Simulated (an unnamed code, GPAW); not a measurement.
## Accuracy in the optics of MoS2 (model structure)

Settings are changed, step by step, from a base run on MoS2 (model structure). The cell was made here by substitution or stacking, whether or not such a phase is known. The cell is first relaxed with the unnamed code.

Main program and level: GPAW 26.7.0; DFT, LDA, plane-wave PAW (GPAW data sets), scalar-relativistic, RPA, optical limit.

**1. Set-up**

The cell holds 3 atoms: 1 Mo and 2 S. Cell: a = 3.118 Å, b = 3.118 Å, c = 29.929 Å, α = 90.0°, β = 90.0°, γ = 120.0°. All W replaced by Mo in a single layer of WS2. Vacuum lies along c. The height across the vacuum is the one that the program set for its solve, not the one typed.

**2. Relaxation**

Spectra hang on bond lengths, so the cell is first brought to its minimum.

This step: DFT, LDA, plane-wave PAW, default files, scalar-relativistic, relaxation (unnamed code).

File input.yaml:

```yaml
crystal:
  lattice:
    - [3.1184516073, 2.9e-09, 0.0]
    - [-1.5592258061, 2.7006583109, 0.0]
    - [0.0, 0.0, 19.125]
  atoms:
    - { symbol: Mo, position: [0.0, 0.0, 0.5] }
    - { symbol: S, position: [0.3333333333, 0.6666666667, 0.41988193] }
    - { symbol: S, position: [0.3333333333, 0.6666666667, 0.58011807] }
  periodic: [true, true, false]
kpoints:
  mp_grid: { grid: [8, 8, 1] }
scf:
  occupations: { method: fermi_dirac, width: 0.05 }
hamiltonian:
  xc: lda
output:
  forces: true
  stress: true
  write_density: true
  write_potential: true
  elf: true
  volumetric_format: npy
relax:
  f_tol: 0.02
  max_steps: 50
  cell: {}
```

Started as:

```
$ dft run input.yaml --threads 1 --pin off --max-ram 4096MiB --backend cpu --events-out ev --progress --plain --runs-dir out
```

Numbers of over 12 decimals in the logs are rounded to 6 here.

The program printed:

```text
[...]
F+E_penalty+E_count = -6584.77720083 eV   max|allowed force component| = 3.165e-3 eV/Å   (the final SCF, on the basis selected at the relaxed cell)
  cell:  # Å, volume = 252.2410 Å³
    - [3.119581, 2.865545144158756e-9, 0.0]
    - [-1.559790, 2.701636, 0.0]
    - [0.0, 0.0, 29.929032]
  atoms:
    - { symbol: Mo, position: [-1.2335811382928865e-17, 2.8783559895654794e-17, 0.319506] }
    - { symbol: S, position: [0.333333, 0.666667, 0.267612] }
    - { symbol: S, position: [0.333333, 0.666667, 0.371400] }
[key lines of the parts left out:]
SCF converged after 6 iterations
Free energy (F): -6584.777201 eV
Fermi energy:    -5.221717 eV
P = ½ c Tr σ = 0.0127 N/m
```

Run time: 17 s. Hardware: 1 thread of Intel Xeon 6975P-C (Granite Rapids), shared host; peak memory 0.43 GiB.

With the open boundary the program solves in a cell lengthened to 29.9 Å along the normal; volumes below are of that cell.

Relaxation path:

| step | energy less that of the first step (eV) | largest force component (eV/Å) | volume (Å³) |
| --- | --- | --- | --- |
| 1 | 0.0000 | 0.4345 | 252.06 |
| 2 | -0.0069 | 0.1618 | 250.77 |
| 3 | -0.0091 | 0.0031 | 252.24 |
| 4* | -0.0091 | 0.0032 | 252.24 |

Relaxation steps marked * repeat the geometry before them on a plane-wave basis chosen anew for their cell, so energy and pressure can jump there.

Forces are held to the 12 operations that the run works with; a distortion that breaks them can't arise in this run.

| cell as run | before | after | change |
| --- | --- | --- | --- |
| a (Å) | 3.118 | 3.120 | +0.0 % |
| b (Å) | 3.118 | 3.120 | +0.0 % |

The atoms that moved most (Å, along periodic axes as changes of fractional coordinates times the final cell, across vacuum about the mean position):

| atom | dx | dy | dz | length |
| --- | --- | --- | --- | --- |
| S2 | 0.000 | 0.000 | -0.021 | 0.021 |
| S3 | 0.000 | 0.000 | 0.021 | 0.021 |

The relaxed structure:

```cif
data_structure
_symmetry_space_group_name_H-M 'P 1'
_symmetry_Int_Tables_number 1
_cell_length_a 3.1196
_cell_length_b 3.1196
_cell_length_c 29.9290
_cell_angle_alpha 90.000
_cell_angle_beta 90.000
_cell_angle_gamma 120.000
_cell_volume 252.24
loop_
_atom_site_label
_atom_site_type_symbol
_atom_site_fract_x
_atom_site_fract_y
_atom_site_fract_z
_atom_site_occupancy
Mo1 Mo 0.00000 0.00000 0.31951 1
S2 S 0.33333 0.66667 0.26761 1
S3 S 0.33333 0.66667 0.37140 1
```

The relaxation ends with a largest force component of 0.0032 eV/Å.

**3. Ground state**

The self-consistent density comes first; it also tells whether there is a gap, which decides the occupations and the need for a Drude term.

This step: DFT, LDA, plane-wave PAW (GPAW data sets), scalar-relativistic, ground state (GPAW 26.7.0).

The cell differs from the one that the last finished run ended in (c 29.929 → 19.125 Å).

File gs.py:

```python
from ase import Atoms
from ase.dft.bandgap import bandgap
from gpaw import GPAW, PW, FermiDirac

atoms = Atoms(['Mo', 'S', 'S'],
              cell=[[3.119580698446, 0.000000002893, 0.000000000000],
                    [-1.559790351729, 2.701636132563, 0.000000000000],
                    [0.000000000000, 0.000000000000, 19.125000000000]],
              scaled_positions=[[1.000000000000, 0.000000000000, 0.500000000000],
                                [0.333333333333, 0.666666666667, 0.418790318500],
                                [0.333333333333, 0.666666666667, 0.581209681500]],
              pbc=[True, True, False])
atoms.calc = GPAW(mode=PW(400), xc='LDA', kpts={'size': (8, 8, 1), 'gamma': True},
                  occupations=FermiDirac(0.05), maxiter=150, txt='gs.txt')
print('energy (eV)', atoms.get_potential_energy())
print('Fermi level (eV)', atoms.calc.get_fermi_level())
print('valence electrons', atoms.calc.get_number_of_electrons())
print('gap (eV)', bandgap(atoms.calc, output=None)[0])
print('direct gap (eV)', bandgap(atoms.calc, direct=True, output=None)[0])
atoms.calc.write('gs.gpw')
```

Started as:

```
$ OMP_NUM_THREADS=1 python gs.py
```

The program printed:

```text
__  _  _
 | _ |_)|_||  |
 |__||  | ||/\| - 26.7.0

Versions:
  Python: 3.12.14
  ASE:    3.29.0
  Numpy:  2.5.5
  Scipy:  1.18.1
  Libxc:  7.0.0

Input parameters:
  mode=PW(ecut=400.0),
  kpts=MonkhorstPack(size=(8, 8, 1), gamma=True),
  maxiter=150,
  occupations=Occupations(name='fermi-dirac', width=0.05, fixmagmom=False),
  xc=XC(name='LDA')

Diagonalizing LCAO Hamiltonian
Converting LCAO to pw mode

        S

[...]
|         18 |         4.110 |     0.000 |
|         19 |         4.705 |     0.000 |

Gap: 2.138 eV
Transition (v -> c):
  (s=0, k=0, n=12, [0.00, 0.00, 0.00]) -> (s=0, k=6, n=13, [0.38, 0.38, 0.00])
Direct/indirect transitions are different
Direct gap: 2.164 eV
Transition at: (s=0, k=6, n=12, [0.38, 0.38, 0.00])
vacuum-level: 4.456  # V

--- standard output ---
energy (eV) -24.704290
Fermi level (eV) -0.773097
valence electrons 26.0
gap (eV) 2.137784
direct gap (eV) 2.164125
[key lines of the parts left out:]
Converged in 10 steps
Free energy:     -24.704290
dipole moment: (13.882135, -8.014854, 0.000006)  # |e|*Ang
```

Read-outs, printed or worked out from the files:

| Quantity | Value |
| --- | --- |
| energy | -24.70 eV |
| Fermi energy | -0.7731 eV |
| gap on the k-mesh | 2.138 eV |
| direct gap on the mesh | 2.164 eV |
| electrons | 26 |

There is a gap, 2.14 eV on this mesh (points off the mesh can give less), so no carriers' term is needed.

**4. Bands for the response**

The response needs many more empty bands than the density does.

This step: DFT, LDA, plane-wave PAW (GPAW data sets), scalar-relativistic, bands at fixed density (GPAW 26.7.0).

File nscf.py:

```python
from ase.dft.bandgap import bandgap
from gpaw import GPAW, FermiDirac

calc = GPAW('gs.gpw').fixed_density(kpts={'size': (24, 24, 1), 'gamma': True}, nbands=51, convergence={'bands': 45},
                                    occupations=FermiDirac(0.001), txt='nscf.txt')
print('gap (eV)', bandgap(calc, output=None)[0])
print('direct gap (eV)', bandgap(calc, direct=True, output=None)[0])
print('top band over the Fermi level (eV)', min(calc.get_eigenvalues(kpt=k)[44] for k in range(len(calc.get_ibz_k_points()))) - calc.get_fermi_level())
calc.write('full.gpw', mode='all')
```

Started as:

```
$ OMP_NUM_THREADS=1 python nscf.py
```

The program printed:

```text
Diagonalizing LCAO Hamiltonian
Converting LCAO to pw mode
convergence criteria:
- Maximum integral of absolute [eigenst]ate change: 4e-08 eV^2 / valence electron
maximum number of iterations: 150

SCF iterations
|iter     |      energy | eigst |  dens |
|iter:   1||             | +3.32 |       |
|iter:   2||             | +2.03 |       |
|iter:   3||             | +1.13 |       |
[...]
|iter:  14||             | -6.87 |       |
|iter:  15||             | -7.22 |       |
|iter:  16||             | -7.56c|       |
SCF steps: 16
  __  _  _
 | _ |_)|_||  |
 |__||  | ||/\| - 26.7.0

Versions:
  Python: 3.12.14
  ASE:    3.29.0
  Numpy:  2.5.5
  Scipy:  1.18.1
  Libxc:  7.0.0

Input parameters:
  mode=PW(ecut=400.0),
  convergence={'bands': 45},
  gpts=array([15, 15, 90]),
  kpts=MonkhorstPack(size=(24, 24, 1), gamma=True),
  maxiter=150,
  nbands=51,
  occupations=Occupations(name='fermi-dirac', width=0.001, fixmagmom=False),
  parallel={},
  xc=XC(name='LDA')

--- standard output ---
gap (eV) 1.848285
direct gap (eV) 1.848285
top band over the Fermi level (eV) 17.645767
```

Numbers from this step:

| Item | Value |
| --- | --- |
| gap on the k-mesh | 1.848 eV |
| direct gap on the mesh | 1.848 eV |

**5. Dielectric function, RPA**

Transitions between filled and empty bands, summed over the zone, give the optical response, so mesh, band count and broadening shape it.

The induced potential is part of this response.

This step: DFT, LDA, plane-wave PAW (GPAW data sets), scalar-relativistic, RPA, optical limit (GPAW 26.7.0).

File df.py:

```python
from gpaw.response.df import DielectricFunction

df = DielectricFunction('full.gpw', frequencies={'type': 'nonlinear', 'domega0': 0.03, 'omega2': 8},
                        ecut=50,
                        eta=0.15,
                        nbands=45,
                        truncation='2D',
                        txt='df.txt')
for direction in ['x', 'z']:
    df.get_polarizability(xc='RPA', direction=direction, filename=f'df_{direction}.csv')
```

Started as:

```
$ OMP_NUM_THREADS=1 python df.py
```

The program printed:

```text
Using integrator: PointIntegrator
NonLinearFrequencyDescriptor(from 0.000 to 86.247 eV, 527 points)
Nonperiodic BCs:  [False False  True]
Using integrator: PointIntegrator
NonLinearFrequencyDescriptor(from 0.000 to 86.247 eV, 527 points)
Nonperiodic BCs:  [False False  True]

Calculating chi0 body with:
    Ground state adapter containing:
    Number of spins: 1
    Number of kpoints: 576
    Number of irreducible kpoints: 61
    Number of completely occupied states: 13
    Number of partially occupied states: 13

    Linear response parametrization:
    q_c: [0.0, 0.0, 0.0]
[...]
Calculating chi0 optical extensions with:
    Ground state adapter containing:
    Number of spins: 1
    Number of kpoints: 576
    Number of irreducible kpoints: 61
    Number of completely occupied states: 13
    Number of partially occupied states: 13

    Linear response parametrization:
    Number of frequency points: 527
    Planewave cutoff: 50.0
    Number of bands: 45
    Number of planewaves: 125
    Broadening (eta): 0.15
Integrating chi0 head and wings.

Symmetries of q_c:
    Direct symmetries (Uq -> q): 12
    Indirect symmetries (TUq -> q): 12
In total 24 allowed symmetries.

61 groups of equivalent kpoints. 89.409722% reduction.

Integral kind: spectral function wings
```

Read-outs, printed or worked out from the files:

```
static polarisability along x : 6.008 Å
strongest absorbance peak     : 2.992 eV
peak absorbance               : 17.64 %
```

The absorbance of the free sheet, E ∥ x has structure finer than the step of the table below, so its rows give means over 0.5 eV, whole bins alone (the curve runs from 0 to 17.6 eV). Peaks (eV: height): 2.98: 17.6, 4.38: 16.4, 6.49: 13.4, 10.88: 13.8.

Values under the direct gap are tails of Lorentzian lines. The absorbance of the free sheet, E ∥ x by photon energy; means over each step:

| photon energy (eV) | absorbance of the free sheet, E ∥ x (%) |
| --- | --- |
| 0.5 | 0.0271 |
| 1.0 | 0.128 |
| 1.5 | 0.520 |
| 2.0 | 2.63 |
| 2.5 | 6.95 |
| 3.0 | 16.8 |
| 3.5 | 16.8 |
| 4.0 | 14.9 |
| 4.5 | 15.4 |
| 5.0 | 13.8 |
| 5.5 | 11.8 |
| 6.0 | 12.3 |
| 6.5 | 12.7 |
| 7.0 | 10.5 |
| 7.5 | 7.82 |
| 8.0 | 7.55 |
| 8.5 | 6.27 |
| 9.0 | 7.71 |
| 9.5 | 8.10 |
| 10.0 | 8.78 |
| 10.5 | 12.0 |
| 11.0 | 13.5 |
| 11.5 | 11.1 |
| 12.0 | 9.75 |
| 12.5 | 9.21 |
| 13.0 | 7.79 |
| 13.5 | 8.00 |
| 14.0 | 7.76 |
| 14.5 | 6.76 |
| 15.0 | 6.34 |
| 15.5 | 6.03 |
| 16.0 | 5.44 |
| 16.5 | 4.69 |
| 17.0 | 3.93 |

**6. Fewer bands**

Against step 5, at the same geometry, the band count changes.

How many empty bands does the window need?

Changes to df.py since step 5:

```diff
@@ -5,6 +5,6 @@
                         eta=0.15,
-                        nbands=45,
+                        nbands=23,
                         truncation='2D',
                         txt='df.txt')
-for direction in ['x', 'z']:
+for direction in ['x']:
     df.get_polarizability(xc='RPA', direction=direction, filename=f'df_{direction}.csv')
```

Started as:

```
$ OMP_NUM_THREADS=1 python df.py
```

The program printed:

```text
Using integrator: PointIntegrator
NonLinearFrequencyDescriptor(from 0.000 to 72.933 eV, 510 points)
Nonperiodic BCs:  [False False  True]
Using integrator: PointIntegrator
NonLinearFrequencyDescriptor(from 0.000 to 72.933 eV, 510 points)
Nonperiodic BCs:  [False False  True]

Calculating chi0 body with:
    Ground state adapter containing:
    Number of spins: 1
    Number of kpoints: 576
    Number of irreducible kpoints: 61
    Number of completely occupied states: 13
    Number of partially occupied states: 13

    Linear response parametrization:
    q_c: [0.0, 0.0, 0.0]
[...]
Calculating chi0 optical extensions with:
    Ground state adapter containing:
    Number of spins: 1
    Number of kpoints: 576
    Number of irreducible kpoints: 61
    Number of completely occupied states: 13
    Number of partially occupied states: 13

    Linear response parametrization:
    Number of frequency points: 510
    Planewave cutoff: 50.0
    Number of bands: 23
    Number of planewaves: 125
    Broadening (eta): 0.15
Integrating chi0 head and wings.

Symmetries of q_c:
    Direct symmetries (Uq -> q): 12
    Indirect symmetries (TUq -> q): 12
In total 24 allowed symmetries.

61 groups of equivalent kpoints. 89.409722% reduction.

Integral kind: spectral function wings
```

Numbers from this step:

| Item | Value |
| --- | --- |
| static polarisability along x | 5.840 Å |
| strongest absorbance peak | 3.000 eV |
| peak absorbance | 17.58 % |

The runs together. Table of absorbance of the free sheet by photon energy; read off at these points:

| photon energy (eV) | base run (%) | fewer bands (%) |
| --- | --- | --- |
| 0.00 | 0 | 0 |
| 0.50 | 0.0244 | 0.0242 |
| 1.00 | 0.120 | 0.119 |
| 1.50 | 0.449 | 0.444 |
| 2.00 | 2.81 | 2.76 |
| 2.50 | 5.99 | 5.89 |
| 3.00 | 17.6 | 17.6 |
| 3.50 | 16.9 | 17.0 |
| 4.00 | 15.2 | 15.3 |
| 4.38 | 16.4 | 16.4 |
| 4.50 | 15.7 | 15.8 |
| 5.00 | 13.4 | 13.5 |
| 5.50 | 11.6 | 11.7 |
| 6.00 | 12.4 | - |
| 6.50 | 13.3 | - |
| 7.00 | 10.5 | - |
| 7.50 | 7.33 | - |
| 8.00 | 7.38 | - |
| 8.50 | 5.81 | - |
| 9.00 | 7.85 | - |
| 9.50 | 8.22 | - |
| 10.00 | 8.49 | - |
| 10.50 | 12.0 | - |
| 10.88 | 13.8 | - |
| 11.00 | 13.7 | - |
| 11.50 | 11.1 | - |
| 12.00 | 9.70 | - |
| 12.50 | 9.22 | - |
| 13.00 | 7.79 | - |
| 13.50 | 8.20 | - |
| 14.00 | 7.85 | - |
| 14.50 | 6.68 | - |
| 15.00 | 6.29 | - |
| 15.50 | 5.99 | - |
| 16.00 | 5.32 | - |
| 16.50 | 4.65 | - |
| 17.00 | 3.90 | - |
| 17.50 | 4.42 | - |

The static polarisability goes from 6.01 to 5.84 Å and the strongest peak goes from 2.99 to 3.00 eV.

**7. Local-field cutoff, 130 eV**

Local fields come from the short-wavelength part of the response; the cutoff sets how many plane waves describe it.

File df.py:

```python
from gpaw.response.df import DielectricFunction

df = DielectricFunction('full.gpw', frequencies={'type': 'nonlinear', 'domega0': 0.03, 'omega2': 8},
                        ecut=130,
                        eta=0.15,
                        nbands=45,
                        truncation='2D',
                        txt='df.txt')
for direction in ['z']:
    df.get_polarizability(xc='RPA', direction=direction, filename=f'df_{direction}.csv')
```

Started as:

```
$ OMP_NUM_THREADS=1 python df.py
```

The program printed:

```text
Using integrator: PointIntegrator
NonLinearFrequencyDescriptor(from 0.000 to 86.247 eV, 527 points)
Nonperiodic BCs:  [False False  True]
Using integrator: PointIntegrator
NonLinearFrequencyDescriptor(from 0.000 to 86.247 eV, 527 points)
Nonperiodic BCs:  [False False  True]

Calculating chi0 body with:
    Ground state adapter containing:
    Number of spins: 1
    Number of kpoints: 576
    Number of irreducible kpoints: 61
    Number of completely occupied states: 13
    Number of partially occupied states: 13

    Linear response parametrization:
    q_c: [0.0, 0.0, 0.0]
[...]
Calculating chi0 optical extensions with:
    Ground state adapter containing:
    Number of spins: 1
    Number of kpoints: 576
    Number of irreducible kpoints: 61
    Number of completely occupied states: 13
    Number of partially occupied states: 13

    Linear response parametrization:
    Number of frequency points: 527
    Planewave cutoff: 130.0
    Number of bands: 45
    Number of planewaves: 509
    Broadening (eta): 0.15
Integrating chi0 head and wings.

Symmetries of q_c:
    Direct symmetries (Uq -> q): 12
    Indirect symmetries (TUq -> q): 12
In total 24 allowed symmetries.

61 groups of equivalent kpoints. 89.409722% reduction.

Integral kind: spectral function wings
```

The runs together. The Im polarisability per area by photon energy; read off at these points:

| photon energy (eV) | base run (Å) | local-field cutoff, 130 eV (Å) |
| --- | --- | --- |
| 0 | 0 | 0 |
| 1 | 4.4e-4 | 4.3e-4 |
| 2 | 0.00107 | 0.00105 |
| 3 | 0.00621 | 0.00603 |
| 4 | 0.0118 | 0.0117 |
| 5 | 0.0212 | 0.0205 |
| 6 | 0.0321 | 0.0326 |
| 7 | 0.0584 | 0.0581 |
| 8 | 0.0632 | 0.0620 |
| 9 | 0.0930 | 0.0901 |
| 10 | 0.0785 | 0.0770 |
| 11 | 0.0724 | 0.0724 |
| 12 | 0.102 | 0.103 |
| 13 | 0.123 | 0.125 |
| 14 | 0.123 | 0.124 |
| 15 | 0.157 | 0.158 |
| 16 | 0.201 | 0.203 |
| 17 | 0.228 | 0.231 |

The Im polarisability per area (base run) has a distinct peak at 9.09 eV. 

(Continued in part 2 of 2.)

[Machine, clock and banner lines and Python warnings are left out of the logs.]

[Logs are printed without paths, hosts, clocks, repeated set-up lines and the standing remarks that a program may print on its own settings, such as how far it seeks lower states.]

[Hosts, paths, dates, database ids (printed as entryN), source tags and the programs' standing remarks are cut or masked in the printed files.]
